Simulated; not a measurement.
**CaC2 (R-3m): from the cell to its phonons**

The structure is trigonal, space group R-3m (No. 166). The conventional cell has a = 3.862 Å, b = 3.862 Å, c = 11.783 Å, α = 90.00°, β = 90.00°, γ = 120.00°. Ca has 6 C at 2.60 Å nearest. Nearest to C lie 1 C at 1.25 Å and 3 Ca at 2.60 Å. Farther neighbours are not listed.

- method: DFT r2SCAN, scalar-relativistic, plane waves, PAW
- program: unnamed code
- settings of one run: cutoff 500 eV, 6×6×6 k-mesh, 3×3×3 q-mesh, fixed occupations
- cost: 5 runs, 6.7 min in all on 4 threads of Arm Neoverse V2, shared host (the runs of this entry)
- notes: The program’s warnings: phonon interpolation lacks quadrupole term and vibrations at or below zero. The program warns that the interpolation holds no quadrupole term, so branches close to Γ can be off in this crystal. These are harmonic frequencies at zero temperature: anharmonic shifts, linewidths and thermal expansion are left out.
- space group after relaxation (within 0.01 Å): R-3m
- volume per atom: 16.9 Å³
- gap on the k-mesh: 3.10 eV
- highest optical mode at the zone centre (no LO-TO term): 1951 cm⁻¹
- top of the zone-centre spectrum with the field: 1951 cm⁻¹
- lowest optical zone-centre mode: 228 cm⁻¹
- mean high-frequency dielectric constant: 3.56
- mean static dielectric constant: 9.28
- largest Born charge (third of the trace): 2.36 e
- lowest mode on the q mesh (acoustic modes at Γ apart): -108 cm⁻¹
- highest frequency on the path or at a solved wavevector: 1953 cm⁻¹
- imaginary modes on the 3×3×3 q mesh: yes

Modes are clearly imaginary (beyond 10i cm⁻¹) at 3 of the 6 irreducible wavevectors, most at q = (0.333, 0.333, 0.333) (108.3i cm⁻¹), so this structure is not a minimum of the energy. Without the field, the optical modes at Γ span 228 to 1951 cm⁻¹.

[Hosts, paths, dates, database ids (printed as entryN), source tags and the programs' standing remarks are cut or masked in the printed files.]
